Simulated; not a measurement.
**MgS (F-43m): I_S, q = 0**

How does the lattice of MgS (F-43m) respond to I_S at charge 0, and which states lie at the filling edge? The model is a cell of 72 host atoms with 1 S taken out and 1 I put in.

Method: plane-wave PAW DFT, LDA; relaxation and single points of a defect supercell.

Most raw output is cut from this account.

### Step 1. Starting point

The cell holds 72 atoms: 36 Mg, 35 S and 1 I. Cell: a = 11.864 Å, b = 11.864 Å, c = 15.819 Å, α = 60.0°, β = 60.0°, γ = 60.0°. It derives from MgS (space group F-43m). Nearest the centre at fractional (0.417, 0.417, 0.562): I38 at 0.00 Å, Mg45 at 2.42 Å, Mg37 at 2.42 Å, Mg39 at 2.42 Å, Mg61 at 2.42 Å, S14 at 3.95 Å, S32 at 3.95 Å, S16 at 3.95 Å.

Screening for the image-charge correction: ε∞ = 4.19, ε0 = 6.60, computed on the host (DFPT, LDA).

The cell's shortest repeat is 11.9 Å.

The run is spin-polarised, with the moment locked to 1 μB.

### Step 2. Geometry, LDA

Random displacements of about 0.03 Å break the site symmetry at the start, so that the relaxation can reach a distorted minimum if there is one. Forces are taken at one point at (¼, ¼, ¼). The electron count is odd, so at least one spin is unpaired; this run locks the moment at 1 μB.

The input, q0_M1.relax/input.yaml:

```yaml
crystal:
  lattice:
    - [0.0, 8.3894084, 8.3894084]
    - [8.3894084, 0.0, 8.3894084]
    - [11.18587786, 11.18587786, 0.0]
  atoms:
    - { symbol: Mg, position: [0.0, 0.0, 0.0] }
    - { symbol: S, position: [0.08333333, 0.08333333, 0.0625] }
    - { symbol: Mg, position: [0.0, 0.0, 0.25] }
    - { symbol: S, position: [0.08333333, 0.08333333, 0.3125] }
    - { symbol: Mg, position: [0.0, 0.0, 0.5] }
    - { symbol: S, position: [0.08333333, 0.08333333, 0.5625] }
    - { symbol: Mg, position: [0.0, 0.0, 0.75] }
    - { symbol: S, position: [0.08333333, 0.08333333, 0.8125] }
    - { symbol: Mg, position: [0.0, 0.33333333, 0.0] }
    - { symbol: S, position: [0.08333333, 0.41666667, 0.0625] }
    - { symbol: Mg, position: [0.0, 0.33333333, 0.25] }
    - { symbol: S, position: [0.08333333, 0.41666667, 0.3125] }
    - { symbol: Mg, position: [0.0, 0.33333333, 0.5] }
    - { symbol: S, position: [0.08333333, 0.41666667, 0.5625] }
    - { symbol: Mg, position: [0.0, 0.33333333, 0.75] }
    - { symbol: S, position: [0.08333333, 0.41666667, 0.8125] }
    - { symbol: Mg, position: [0.0, 0.66666667, 0.0] }
    - { symbol: S, position: [0.08333333, 0.75, 0.0625] }
    - { symbol: Mg, position: [0.0, 0.66666667, 0.25] }
    - { symbol: S, position: [0.08333333, 0.75, 0.3125] }
    - { symbol: Mg, position: [0.0, 0.66666667, 0.5] }
    - { symbol: S, position: [0.08333333, 0.75, 0.5625] }
    - { symbol: Mg, position: [0.0, 0.66666667, 0.75] }
    - { symbol: S, position: [0.08333333, 0.75, 0.8125] }
    - { symbol: Mg, position: [0.33333333, 0.0, 0.0] }
    - { symbol: S, position: [0.41666667, 0.08333333, 0.0625] }
    - { symbol: Mg, position: [0.33333333, 0.0, 0.25] }
    - { symbol: S, position: [0.41666667, 0.08333333, 0.3125] }
    - { symbol: Mg, position: [0.33333333, 0.0, 0.5] }
    - { symbol: S, position: [0.41666667, 0.08333333, 0.5625] }
    - { symbol: Mg, position: [0.33333333, 0.0, 0.75] }
    - { symbol: S, position: [0.41666667, 0.08333333, 0.8125] }
    - { symbol: Mg, position: [0.33333333, 0.33333333, 0.0] }
    - { symbol: S, position: [0.41666667, 0.41666667, 0.0625] }
    - { symbol: Mg, position: [0.33333333, 0.33333333, 0.25] }
    - { symbol: S, position: [0.41666667, 0.41666667, 0.3125] }
    - { symbol: Mg, position: [0.33333333, 0.33333333, 0.5] }
    - { symbol: I, position: [0.41666667, 0.41666667, 0.5625] }
    - { symbol: Mg, position: [0.33333333, 0.33333333, 0.75] }
    - { symbol: S, position: [0.41666667, 0.41666667, 0.8125] }
    - { symbol: Mg, position: [0.33333333, 0.66666667, 0.0] }
    - { symbol: S, position: [0.41666667, 0.75, 0.0625] }
    - { symbol: Mg, position: [0.33333333, 0.66666667, 0.25] }
    - { symbol: S, position: [0.41666667, 0.75, 0.3125] }
    - { symbol: Mg, position: [0.33333333, 0.66666667, 0.5] }
    - { symbol: S, position: [0.41666667, 0.75, 0.5625] }
    - { symbol: Mg, position: [0.33333333, 0.66666667, 0.75] }
    - { symbol: S, position: [0.41666667, 0.75, 0.8125] }
    - { symbol: Mg, position: [0.66666667, 0.0, 0.0] }
    - { symbol: S, position: [0.75, 0.08333333, 0.0625] }
    - { symbol: Mg, position: [0.66666667, 0.0, 0.25] }
    - { symbol: S, position: [0.75, 0.08333333, 0.3125] }
    - { symbol: Mg, position: [0.66666667, 0.0, 0.5] }
    - { symbol: S, position: [0.75, 0.08333333, 0.5625] }
    - { symbol: Mg, position: [0.66666667, 0.0, 0.75] }
    - { symbol: S, position: [0.75, 0.08333333, 0.8125] }
    - { symbol: Mg, position: [0.66666667, 0.33333333, 0.0] }
    - { symbol: S, position: [0.75, 0.41666667, 0.0625] }
    - { symbol: Mg, position: [0.66666667, 0.33333333, 0.25] }
    - { symbol: S, position: [0.75, 0.41666667, 0.3125] }
    - { symbol: Mg, position: [0.66666667, 0.33333333, 0.5] }
    - { symbol: S, position: [0.75, 0.41666667, 0.5625] }
    - { symbol: Mg, position: [0.66666667, 0.33333333, 0.75] }
    - { symbol: S, position: [0.75, 0.41666667, 0.8125] }
    - { symbol: Mg, position: [0.66666667, 0.66666667, 0.0] }
    - { symbol: S, position: [0.75, 0.75, 0.0625] }
    - { symbol: Mg, position: [0.66666667, 0.66666667, 0.25] }
    - { symbol: S, position: [0.75, 0.75, 0.3125] }
    - { symbol: Mg, position: [0.66666667, 0.66666667, 0.5] }
    - { symbol: S, position: [0.75, 0.75, 0.5625] }
    - { symbol: Mg, position: [0.66666667, 0.66666667, 0.75] }
    - { symbol: S, position: [0.75, 0.75, 0.8125] }
  host:
    repeats: [3, 3, 4]
    atoms:
      - { symbol: Mg, position: [0.0, 0.0, 0.0] }
      - { symbol: S, position: [0.25, 0.25, 0.25] }
basis:
  ecutwfc: 420
  xc_grid: 2
hamiltonian:
  xc: lda
kpoints:
  mp_grid: { grid: [1, 1, 1], shift: [0.25, 0.25, 0.25] }
magnetization:
  spin_polarized: true
  initial_magnetization: 1
  spin_locking: { lock_magnetization: hard }
scf:
  occupations: { method: fixed }
  max_iter: 80
output:
  forces: true
  charged_corrections:
    epsilon: 4.19
    static_epsilon: 6.6
    defect_position: [0.416667, 0.416667, 0.5625]
relax:
  f_tol: 0.02
  max_steps: 80
  random_displacement: { amplitude: 0.03, seed: 221 }
checkpoint:
  write: "../q0_M1.relax.run"
  compress: false
  write_wavefunctions: true
  write_every: 100000
```

The run is started by

```bash
$ dft run input.yaml --threads 4 --pin off --max-ram 6594MiB --backend cpu --events-out ev --progress --plain --runs-dir out
```

Elapsed: 4.7 min, on 4 threads of Arm Neoverse V2, shared host; peak memory 5.5 GiB; 19 min of CPU time.

The steps of the relaxation:

| step | energy less that of the first step (eV) | largest force component (eV/Å) |
| --- | --- | --- |
| 1 | 0.0000 | 2.4093 |
| 2 | -1.9404 | 0.9206 |
| 3 | -2.4945 | 0.1319 |
| 4 | -2.5127 | 0.0236 |
| 5 | -2.5133 | 0.0050 |

The atoms that moved most (Å, from the sites as typed, ahead of the random displacement, the mean shift of all atoms taken out):

| atom | dx | dy | dz | length |
| --- | --- | --- | --- | --- |
| Mg39 | 0.242 | 0.242 | -0.247 | 0.422 |
| Mg61 | -0.233 | 0.211 | 0.237 | 0.393 |
| Mg45 | 0.210 | -0.233 | 0.236 | 0.393 |
| Mg37 | -0.220 | -0.221 | -0.227 | 0.385 |
| S44 | -0.032 | -0.046 | 0.051 | 0.076 |
| S60 | -0.046 | -0.032 | 0.051 | 0.076 |
| S32 | -0.019 | 0.043 | -0.046 | 0.066 |
| S16 | 0.043 | -0.019 | -0.046 | 0.066 |

The largest force component ends at 0.0050 eV/Å, within the tolerance of 0.02 eV/Å. The energy fell by 2.51 eV, counted from the randomly displaced start.

Neighbours of I38 at the end:

| atom | distance (Å) |
| --- | --- |
| Mg37 | 2.813 |
| Mg61 | 2.818 |
| Mg45 | 2.819 |
| Mg39 | 2.830 |
| S40 | 3.985 |
| S54 | 3.985 |
| S22 | 3.987 |
| S62 | 3.988 |
| S46 | 3.989 |
| S30 | 3.994 |
| S14 | 3.996 |
| S32 | 4.007 |
| S16 | 4.008 |
| S36 | 4.012 |
| S60 | 4.034 |
| S44 | 4.035 |

### Step 3. Single point

This run also reports how far each state near the gap is spread, and the spin density at the nuclei.

The input, q0_M1.point/input.yaml:

```yaml
crystal:
  checkpoint: "../q0_M1.relax.run"
  host: checkpoint
basis:
  ecutwfc: 420
  xc_grid: 2
hamiltonian:
  xc: lda
kpoints:
  mp_grid: { grid: [1, 1, 1], shift: [0.25, 0.25, 0.25] }
magnetization:
  spin_polarized: true
  initial_magnetization: 1
  spin_locking: { lock_magnetization: hard }
scf:
  occupations: { method: fixed }
  max_iter: 80
output:
  forces: true
  eigenvalues: true
  charged_corrections:
    epsilon: 4.19
    static_epsilon: 6.6
    defect_position: [0.416667, 0.416667, 0.5625]
  eigenstates: { localisation: true }
  populations: true
  efg: {}
  band_densities: [{ bands: [v1, v1] }, { bands: [c1, c1] }]
  write_density: true
  write_potential: true
  volumetric_format: npy
checkpoint:
  write: "../q0_M1.point.run"
  compress: false
  write_wavefunctions: false
  write_every: 100000
```

It took 2.1 min on 4 threads; peak memory 5 GiB.

From eigenstates.tsv, first k-point; energies on the run's zero. The participation number counts the atoms that a state is spread over, of 72; bands count from 0.

| spin | band | energy (eV) | occupation | participation | largest share on | share |
| --- | --- | --- | --- | --- | --- | --- |
| down | 287 | 3.150 | 1.00 | 33.4 | S66 | 0.06 |
| down | 288 | 3.158 | 1.00 | 30.5 | S18 | 0.06 |
| down | 289 | 3.200 | 1.00 | 44.3 | S72 | 0.04 |
| down | 290 | 3.240 | 1.00 | 41.5 | S48 | 0.04 |
| down | 291 | 3.356 | 1.00 | 34.7 | S18 | 0.06 |
| down | 292 | 3.364 | 1.00 | 44.1 | S50 | 0.04 |
| down | 293 | 7.051 | 0.00 | 69.6 | Mg39 | 0.02 |
| down | 294 | 7.437 | 0.00 | 57.3 | Mg37 | 0.04 |
| down | 295 | 7.619 | 0.00 | 60.8 | Mg39 | 0.03 |
| down | 296 | 7.667 | 0.00 | 61.0 | Mg61 | 0.03 |
| down | 297 | 7.674 | 0.00 | 64.4 | Mg37 | 0.03 |
| up | 288 | 3.151 | 1.00 | 30.5 | S18 | 0.06 |
| up | 289 | 3.192 | 1.00 | 44.3 | S72 | 0.04 |
| up | 290 | 3.232 | 1.00 | 41.4 | S48 | 0.04 |
| up | 291 | 3.349 | 1.00 | 34.5 | S18 | 0.06 |
| up | 292 | 3.357 | 1.00 | 44.1 | S50 | 0.04 |
| up | 293 | 7.016 | 1.00 | 69.1 | Mg39 | 0.02 |
| up | 294 | 7.397 | 0.00 | 56.3 | Mg37 | 0.04 |
| up | 295 | 7.585 | 0.00 | 59.6 | Mg39 | 0.04 |
| up | 296 | 7.630 | 0.00 | 58.8 | Mg5 | 0.04 |
| up | 297 | 7.644 | 0.00 | 64.2 | Mg37 | 0.03 |
| up | 298 | 8.043 | 0.00 | 39.8 | Mg37 | 0.08 |

Under LDA at one point at (¼, ¼, ¼), the highest filled state is spin up, spread over 69 of 72 atoms, and the lowest empty one, 0.03 eV above it, is spin down, spread over 70 of 72 atoms.

Löwdin populations of the atoms near the centre, and their excess over far atoms of the same element, which can also hold differences between inequivalent host sites (the log counts sites from 0):

| atom | distance from the centre (Å) | electrons | excess |
| --- | --- | --- | --- |
| I38 | 0.02 | 17.571 | - |
| Mg37 | 2.80 | 8.624 | 0.011 |
| Mg61 | 2.81 | 8.625 | 0.012 |
| Mg45 | 2.82 | 8.626 | 0.012 |
| Mg39 | 2.85 | 8.625 | 0.012 |
| S54 | 3.98 | 7.279 | 0.000 |
| S22 | 3.99 | 7.279 | 0.000 |
| S62 | 3.99 | 7.279 | 0.000 |

The atoms' spheres hold 0.35 of the 1 μB, none over 0.01 μB.

Isotropic hyperfine couplings from the contact spin densities (Fermi contact term with core polarisation, no dipolar part), the largest:

| atom | isotope | distance from the centre (Å) | contact spin density (e/Å³) | A (MHz) |
| --- | --- | --- | --- | --- |
| I38 | 127I | 0.02 | 2.17 | 289.7 |
| S6 | 33S | 6.85 | 0.981 | 49.9 |
| S44 | 33S | 4.02 | 0.933 | 47.5 |
| S60 | 33S | 4.02 | 0.933 | 47.5 |
| S4 | 33S | 6.85 | 0.876 | 44.6 |
| S16 | 33S | 4.02 | 0.848 | 43.2 |
| S32 | 33S | 4.02 | 0.848 | 43.2 |
| S12 | 33S | 6.85 | 0.839 | 42.7 |
| S28 | 33S | 6.85 | 0.838 | 42.7 |
| S14 | 33S | 3.99 | 0.828 | 42.1 |

Valence density in the ac plane at fractional y = 0.417, through the centre, with atoms of S and I within 0.45 Å of it. It is the smooth field of the valence electrons, not physical close to the nuclei.

Ten steps, logarithmic in the rise over the least value, from '0' (0 e/Å³) to '9' (15 e/Å³), each cell a mean:
```
111122111111111221101111112111011
110000000011100000000111000000001
332210000122332100001233221000012
444431000123444320001244443200012
343343210013433442100134334321002
133443211011234442111112344321111
111111100000011111101111112111011
110000000011100000000111000000001
332100000123332100001223221000012
444431000134787421001234443200012
343343210124799842100134334421002
133443210012356643210012344321111
111111110000112221100001112111111
110000000011100000000011000000001
232100000122321000000122211000012
444432000123444310001234443100012
343343210013433432100134324321001
133443211111344442111113444431111
111122111111111221111111122211111
110000000011100000000111000000001
232100000122322100001233210000011
344432000124444320001244443100012
343343210013433432100134334321001
133444311111234442111113344321111
```
Columns run along a (11.9 Å), rows up along c (15.8 Å). Atoms in or near the plane, at fractional coordinates: S at (0.09, 0.06), S at (0.08, 0.31), S at (0.08, 0.56), S at (0.08, 0.82), S at (0.42, 0.06), S at (0.42, 0.31), I at (0.42, 0.56), S at (0.42, 0.81), S at (0.75, 0.06), S at (0.75, 0.31), S at (0.75, 0.56), S at (0.75, 0.81).

Electrostatic potential energy in the ac plane at fractional y = 0.417, through the centre, with atoms of S and I within 0.45 Å of it. With pseudopotentials it is smooth inside the atoms' cores, unlike the true potential.

Values in eV, 13 rows by 16 columns, each cell a mean:
```
  1   6   7   7   1  -2   5   7   8   4  -2   3   7   8   6  -1
 -9  -5   7   8   8  -2 -10   3   9   9   3 -10   0   9   9   6
-13 -27 -13   4   3  -2 -24 -26   2   5   2 -20 -28  -4   5   4
  1   4   5   7   2   3   5   3   6   2  -3   3   3   5   4  -2
 -2   3   9   9   6  -3  -3   5   9   8   4  -2   5   9   9   6
-20 -28  -9   7   6  -8   2  -5   1   7   3 -25 -26  -2   7   5
  1  -4  -2   4   1   2  -2  -6  -1   4   1   1  -6   1   3  -3
  2   6   9   8   4   3   6   8   9   8   4   2   6   8   8   5
-18 -21  -3   8   7  -7 -24 -10   7   8   3 -22 -16   3   8   6
 -1 -14 -10   4   0   0 -10 -17   2   2   0  -5 -18  -6   3  -1
  1   6   8   8   3   0   5   8   8   6   1   3   8   8   7   2
-12 -13   3   9   8  -5 -17  -3   8   9   2 -18  -9   7   9   7
 -5 -21 -17   4   2   0 -17 -23   2   3   2 -12 -24  -5   4   2
```
Columns run along a (11.9 Å; values clipped at the 3rd and 97th percentile), rows up along c (15.8 Å). Atoms in or near the plane, at fractional coordinates: S at (0.09, 0.06), S at (0.08, 0.31), S at (0.08, 0.56), S at (0.08, 0.82), S at (0.42, 0.06), S at (0.42, 0.31), I at (0.42, 0.56), S at (0.42, 0.81), S at (0.75, 0.06), S at (0.75, 0.31), S at (0.75, 0.56), S at (0.75, 0.81).

### Step 4. A variation

The same structure is run with another model, to see what that does to the forces and levels; the change is named below.

The input, q0_M1.try1/input.yaml:

```yaml
crystal:
  lattice:
    - [0.0, 8.3894084, 8.3894084]
    - [8.3894084, 0.0, 8.3894084]
    - [11.18587786, 11.18587786, 0.0]
  atoms:
    - { symbol: Mg, position: [-0.0007895, -0.00029058, 0.00105932] }
    - { symbol: S, position: [0.08283111, 0.08331743, 0.06312442] }
[... 11 atom lines left out ...]
    - { symbol: S, position: [0.07776514, 0.41809403, 0.56485633] }
[... 7 atom lines left out ...]
    - { symbol: S, position: [0.07875045, 0.75112557, 0.56421137] }
[... 7 atom lines left out ...]
    - { symbol: S, position: [0.41759183, 0.07831025, 0.56483392] }
[... 5 atom lines left out ...]
    - { symbol: S, position: [0.41733187, 0.41783449, 0.30921086] }
    - { symbol: Mg, position: [0.31947371, 0.32007037, 0.49070657] }
    - { symbol: I, position: [0.41608101, 0.4163903, 0.56381532] }
    - { symbol: Mg, position: [0.31832163, 0.31878556, 0.78292137] }
[... 5 atom lines left out ...]
    - { symbol: Mg, position: [0.32074303, 0.70735792, 0.48867276] }
    - { symbol: S, position: [0.4183651, 0.7514995, 0.56375975] }
[... 7 atom lines left out ...]
    - { symbol: S, position: [0.75067779, 0.07920374, 0.56422335] }
[... 6 atom lines left out ...]
    - { symbol: Mg, position: [0.70693222, 0.32121649, 0.48868331] }
    - { symbol: S, position: [0.75104719, 0.41883451, 0.56377942] }
[... 9 atom lines left out ...]
    - { symbol: S, position: [0.74893796, 0.74942316, 0.81359568] }
  host:
    repeats: [3, 3, 4]
    atoms:
      - { symbol: Mg, position: [0.0, 0.0, 0.0] }
      - { symbol: S, position: [0.25, 0.25, 0.25] }
basis:
  ecutwfc: 420
  xc_grid: 2
hamiltonian:
  xc: pbe
kpoints:
  mp_grid: { grid: [1, 1, 1], shift: [0.25, 0.25, 0.25] }
magnetization:
  spin_polarized: true
  initial_magnetization: 1
  spin_locking: { lock_magnetization: hard }
scf:
  occupations: { method: fixed }
  max_iter: 80
output:
  forces: true
  eigenvalues: true
  charged_corrections:
    epsilon: 4.19
    static_epsilon: 6.6
    defect_position: [0.416667, 0.416667, 0.5625]
accuracy: low
```

Wall time 80 s (4 threads); peak memory 5 GiB; 5.3 min of CPU time.

The run converged with other settings, drawn as a test and not checked for convergence; the results below rest on the first set.

What was changed: hamiltonian.xc = "pbe" (was "lda") and accuracy = "low".

From the caveats of place-levels on the LDA run of this state at one point at (¼, ¼, ¼), each cut to its opening words:

- charge 0 (1 μB): a band-filling correction moves a carrier to the host's band edge, which changes its energy by -0.017 eV

### Step 5. Summary of results

```
charge                                                                 : 0
total moment                                                           : 1.00 μB, locked in the input
energy gained in the first finished relaxation of this state as set up : 2.51 eV, from the randomly displaced start
largest displacement from the ideal sites                              : 0.42 Å
neighbours of I38                                                      : Mg 2.81, Mg 2.82, Mg 2.82, Mg 2.83, S 3.99, S 3.99, S 3.99, S 3.99, S 3.99, S 3.99, S 4.00, S 4.01, S 4.01, S 4.01 Å
move of I38 off its site                                               : 0.01 Å
highest filled state at the first k-point                              : spin up, spread over 69 of 72 atoms
lowest empty state at the first k-point                                : 0.03 eV above it, spin down, spread over 70 of 72 atoms
```

In words: At charge 0 the cell relaxes by 2.51 eV from its start (a figure that depends in part on that start) in its first finished relaxation; after the last one (LDA) atoms stand up to 0.42 Å from the ideal sites; at the first k-point the highest filled state is spread over 69 of 72 atoms and the lowest empty one lies 0.03 eV above it. place-levels (LDA) holds charge 0 at 1 μB, and puts (+1/0) at 3.38 eV (with band filling) above the valence top, with a gap of 3.36 eV. The energy fell by 2.513 eV from the randomly displaced start; against the sites as typed, Mg39 ends farthest off, by 0.42 Å, once the mean shift is taken out. Under LDA at one point at (¼, ¼, ¼), the place-levels run that reads this state adds a band-filling term of -0.02 eV, which it does where it finds carriers beyond a band edge of the host. Under LDA the spin or a carrier reads as spread out; as far as it is, those hyperfine couplings shrink as the cell grows and aren't those of a centre alone. What this leaves open: one k-point off the zone centre stands for the whole zone; LDA makes the gap too small and tends to spread out bound carriers; spin–orbit coupling, which can matter with heavy atoms, is left out.

[Logs are printed without paths, hosts, clocks, repeated set-up lines and the standing remarks that a program may print on its own settings, such as how far it seeks lower states.]

[Hosts, paths, dates, database ids (printed as entryN), source tags and the programs' standing remarks are cut or masked in the printed files.]

[A defect's name tells the site on which it was built; relaxed atoms can leave that site.]

[For some hosts the program warned that the k-mesh of the response run may be too coarse for force constants and the static dielectric constant; such warnings are not shown here.]
